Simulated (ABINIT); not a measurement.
**TlBr (Pm-3m): how ε∞ follows the gap**

The empty bands of TlBr (Pm-3m) are shifted up rigidly by Δ, and ε∞ is computed for each shift.

It takes space group Pm-3m (No. 221, cubic). The conventional cell has a = 3.980 Å, b = 3.980 Å, c = 3.980 Å, α = 90.00°, β = 90.00°, γ = 90.00°. Tl on site a has 8 Br at 3.45 Å as nearest neighbours. Br on site b is surrounded by 8 Tl at 3.45 Å.

Method: ABINIT 10.8.3, PBE, independent particles, k-mesh 8×8×8, Lorentzian half width 0.04 eV.

Launch of the response step: `optic optic.abi`. The series took 60 s in all, its band step included, on 4 threads of Intel(R) Xeon(R) Processor @ 2.70GHz (shared host).

```
Δ (eV)     ε∞
  0.00  6.617
  0.40  6.205
  0.80  5.858
  1.20  5.559
  1.60      ?
  2.00  5.069
```

With one effective transition at E₀ and fixed dipole strength, ε∞ − 1 = A/(E₀ + Δ), so 1/(ε∞ − 1) is linear in Δ.

Working, on the rows shown:

| x = Δ (eV) | y = 1/(ε∞ − 1) |
| --- | --- |
| 0 | 0.178031 |
| 0.4 | 0.192123 |
| 0.8 | 0.205846 |
| 1.2 | 0.219346 |
| 2 | 0.245761 |

Means: x̄ = 0.88, ȳ = 0.20822. Σ(x − x̄)(y − ȳ) = 0.08009, Σ(x − x̄)² = 2.368. Slope = 0.08009 / 2.368 = 0.03382; intercept = ȳ − slope · x̄ = 0.17846. Turned back into ε∞, the line misses the rows shown by at most 0.013.

Problem. What does the fit predict for the withheld row, and how well does it do?

Solution. At x = 1.6 the line gives y = 0.23257, that is 5.300. The run gave 5.299, so the interpolation is off by 0.00073, 0.0 % of the range in the table.

Refitted with all rows, the slope is 0.03383 and the intercept 0.17846. These give E₀ = intercept/slope = 5.3 eV, far above the least direct gap of 1.86 eV: most of the screening comes from transitions well over the edge. Over the first step ε∞ falls by 16 % per eV. Excitons are left out and so are local fields. The values come from a sum over the points of one k-mesh and carry its error, which grows as the direct gap shrinks. Spin-orbit coupling is left out.

[Logs are printed without paths, hosts, clocks, repeated set-up lines and the standing remarks that a program may print on its own settings, such as how far it seeks lower states.]
